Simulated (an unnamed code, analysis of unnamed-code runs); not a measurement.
## N on an O site in ZnO: charge-transition level, PBE: cost of one run

unnamed code; plane-wave PAW DFT, PBE; relaxation of all atoms of a defect supercell. The cell holds 72 atoms.

Input file relax1/input.yaml:

```yaml
relax:
  f_tol: 0.02
  max_steps: 80
  random_displacement: { amplitude: 0.02, seed: 938 }
crystal:
  lattice:
    - [9.83855991, 0.0, 0.0]
    - [-4.91927996, 8.52044282, 0.0]
    - [0.0, 0.0, 10.58650211]
  atoms:
    - { symbol: Zn, position: [0.111111111, 0.222222222, 0.249983552] }
    - { symbol: Zn, position: [0.222222222, 0.111111111, -1.6448e-05] }
    - { symbol: O, position: [0.222222222, 0.111111111, 0.189521448] }
    - { symbol: O, position: [0.111111111, 0.222222222, 0.439521448] }
    - { symbol: Zn, position: [0.111111111, 0.222222222, 0.749983552] }
    - { symbol: Zn, position: [0.222222222, 0.111111111, 0.499983552] }
    - { symbol: O, position: [0.222222222, 0.111111111, 0.689521448] }
    - { symbol: O, position: [0.111111111, 0.222222222, 0.939521448] }
    - { symbol: Zn, position: [0.111111111, 0.555555556, 0.249983552] }
    - { symbol: Zn, position: [0.222222222, 0.444444444, -1.6448e-05] }
    - { symbol: O, position: [0.222222222, 0.444444444, 0.189521448] }
    - { symbol: O, position: [0.111111111, 0.555555556, 0.439521448] }
    - { symbol: Zn, position: [0.111111111, 0.555555556, 0.749983552] }
    - { symbol: Zn, position: [0.222222222, 0.444444444, 0.499983552] }
    - { symbol: O, position: [0.222222222, 0.444444444, 0.689521448] }
    - { symbol: O, position: [0.111111111, 0.555555556, 0.939521448] }
    - { symbol: Zn, position: [0.111111111, 0.888888889, 0.249983552] }
    - { symbol: Zn, position: [0.222222222, 0.777777778, -1.6448e-05] }
    - { symbol: O, position: [0.222222222, 0.777777778, 0.189521448] }
    - { symbol: O, position: [0.111111111, 0.888888889, 0.439521448] }
    - { symbol: Zn, position: [0.111111111, 0.888888889, 0.749983552] }
    - { symbol: Zn, position: [0.222222222, 0.777777778, 0.499983552] }
    - { symbol: O, position: [0.222222222, 0.777777778, 0.689521448] }
    - { symbol: O, position: [0.111111111, 0.888888889, 0.939521448] }
    - { symbol: Zn, position: [0.444444444, 0.222222222, 0.249983552] }
    - { symbol: Zn, position: [0.555555556, 0.111111111, -1.6448e-05] }
    - { symbol: O, position: [0.555555556, 0.111111111, 0.189521448] }
    - { symbol: O, position: [0.444444444, 0.222222222, 0.439521448] }
    - { symbol: Zn, position: [0.444444444, 0.222222222, 0.749983552] }
    - { symbol: Zn, position: [0.555555556, 0.111111111, 0.499983552] }
    - { symbol: O, position: [0.555555556, 0.111111111, 0.689521448] }
    - { symbol: O, position: [0.444444444, 0.222222222, 0.939521448] }
    - { symbol: Zn, position: [0.444444444, 0.555555556, 0.249983552] }
    - { symbol: Zn, position: [0.555555556, 0.444444444, -1.6448e-05] }
    - { symbol: O, position: [0.555555556, 0.444444444, 0.189521448] }
    - { symbol: "N", position: [0.444444444, 0.555555556, 0.453690434] }
    - { symbol: Zn, position: [0.444444444, 0.555555556, 0.749983552] }
    - { symbol: Zn, position: [0.555555556, 0.444444444, 0.499983552] }
    - { symbol: O, position: [0.555555556, 0.444444444, 0.689521448] }
    - { symbol: O, position: [0.444444444, 0.555555556, 0.939521448] }
    - { symbol: Zn, position: [0.444444444, 0.888888889, 0.249983552] }
    - { symbol: Zn, position: [0.555555556, 0.777777778, -1.6448e-05] }
    - { symbol: O, position: [0.555555556, 0.777777778, 0.189521448] }
    - { symbol: O, position: [0.444444444, 0.888888889, 0.439521448] }
    - { symbol: Zn, position: [0.444444444, 0.888888889, 0.749983552] }
    - { symbol: Zn, position: [0.555555556, 0.777777778, 0.499983552] }
    - { symbol: O, position: [0.555555556, 0.777777778, 0.689521448] }
    - { symbol: O, position: [0.444444444, 0.888888889, 0.939521448] }
    - { symbol: Zn, position: [0.777777778, 0.222222222, 0.249983552] }
    - { symbol: Zn, position: [0.888888889, 0.111111111, -1.6448e-05] }
    - { symbol: O, position: [0.888888889, 0.111111111, 0.189521448] }
    - { symbol: O, position: [0.777777778, 0.222222222, 0.439521448] }
    - { symbol: Zn, position: [0.777777778, 0.222222222, 0.749983552] }
    - { symbol: Zn, position: [0.888888889, 0.111111111, 0.499983552] }
    - { symbol: O, position: [0.888888889, 0.111111111, 0.689521448] }
    - { symbol: O, position: [0.777777778, 0.222222222, 0.939521448] }
    - { symbol: Zn, position: [0.777777778, 0.555555556, 0.249983552] }
    - { symbol: Zn, position: [0.888888889, 0.444444444, -1.6448e-05] }
    - { symbol: O, position: [0.888888889, 0.444444444, 0.189521448] }
    - { symbol: O, position: [0.777777778, 0.555555556, 0.439521448] }
    - { symbol: Zn, position: [0.777777778, 0.555555556, 0.749983552] }
    - { symbol: Zn, position: [0.888888889, 0.444444444, 0.499983552] }
    - { symbol: O, position: [0.888888889, 0.444444444, 0.689521448] }
    - { symbol: O, position: [0.777777778, 0.555555556, 0.939521448] }
    - { symbol: Zn, position: [0.777777778, 0.888888889, 0.249983552] }
    - { symbol: Zn, position: [0.888888889, 0.777777778, -1.6448e-05] }
    - { symbol: O, position: [0.888888889, 0.777777778, 0.189521448] }
    - { symbol: O, position: [0.777777778, 0.888888889, 0.439521448] }
    - { symbol: Zn, position: [0.777777778, 0.888888889, 0.749983552] }
    - { symbol: Zn, position: [0.888888889, 0.777777778, 0.499983552] }
    - { symbol: O, position: [0.888888889, 0.777777778, 0.689521448] }
    - { symbol: O, position: [0.777777778, 0.888888889, 0.939521448] }
  host:
    repeats: [3, 3, 2]
    atoms:
      - { symbol: Zn, position: [0.333333333, 0.666666667, 0.499967103] }
      - { symbol: Zn, position: [0.666666667, 0.333333333, -3.2897e-05] }
      - { symbol: O, position: [0.666666667, 0.333333333, 0.379042897] }
      - { symbol: O, position: [0.333333333, 0.666666667, 0.879042897] }
total_charge: -1
basis:
  ecutwfc: 420
  xc_grid: 2
hamiltonian:
  xc: pbe
kpoints:
  mp_grid: { grid: [1, 1, 1], shift: [0.25, 0.25, 0.25] }
scf:
  occupations: { method: fermi_dirac, width: 0.01 }
  max_iter: 120
output:
  forces: true
  charged_corrections:
    epsilon: [5.21, 5.21, 5.27]
    static_epsilon: [10.56, 10.56, 11.59]
    defect_position: [0.444444, 0.555556, 0.439521]
checkpoint:
  write: "../relax1.run"
  compress: false
  write_wavefunctions: true
  write_every: 100000
```

Launch:

```console
> dft run input.yaml --threads 4 --pin off --max-ram 14131MiB --backend cpu --events-out ev --progress --plain --runs-dir out
```

For reference, a run of the same kind (72 atoms, 1 k-point, 396 bands, 17,351 plane waves and two spins; 89 SCF cycles) took 3.3 min and 4 GiB on the same hardware.

Q: Estimate wall time and peak memory on 4 threads of Intel Xeon 6975P-C (Granite Rapids), shared host.

A cutoff of 420 eV is a sphere of radius 10.5 Å⁻¹, so a cell of 887 Å³ holds about V·G³/6π² = 17,344 plane waves. At two electrons a band, the 648 electrons need 324 bands, and 72 more are carried. The run has 1 k-point, 396 bands and 17,351 plane waves. Taking the work of a cycle as k-points × spins × bands × plane waves, that is 0.5 times the reference, or 98 s at the reference's 89 cycles. The run needed 57 SCF cycles over 8 ionic steps, which makes it about 63 s. One copy of the wavefunctions takes 0.1 GiB at 16 bytes a coefficient, against 0.2 GiB in the reference; grids, projectors and work arrays come on top. Measured: about 68 s, with a peak of 2.3 GiB. The estimate holds within 25 %.

[Logs are printed without paths, hosts, clocks, repeated set-up lines and the standing remarks that a program may print on its own settings, such as how far it seeks lower states.]

[Hosts, paths, dates, database ids (printed as entryN), source tags and the programs' standing remarks are cut or masked in the printed files.]

[For some hosts the program warned that the k-mesh of the response run may be too coarse for force constants and the static dielectric constant; such warnings are not shown here.]
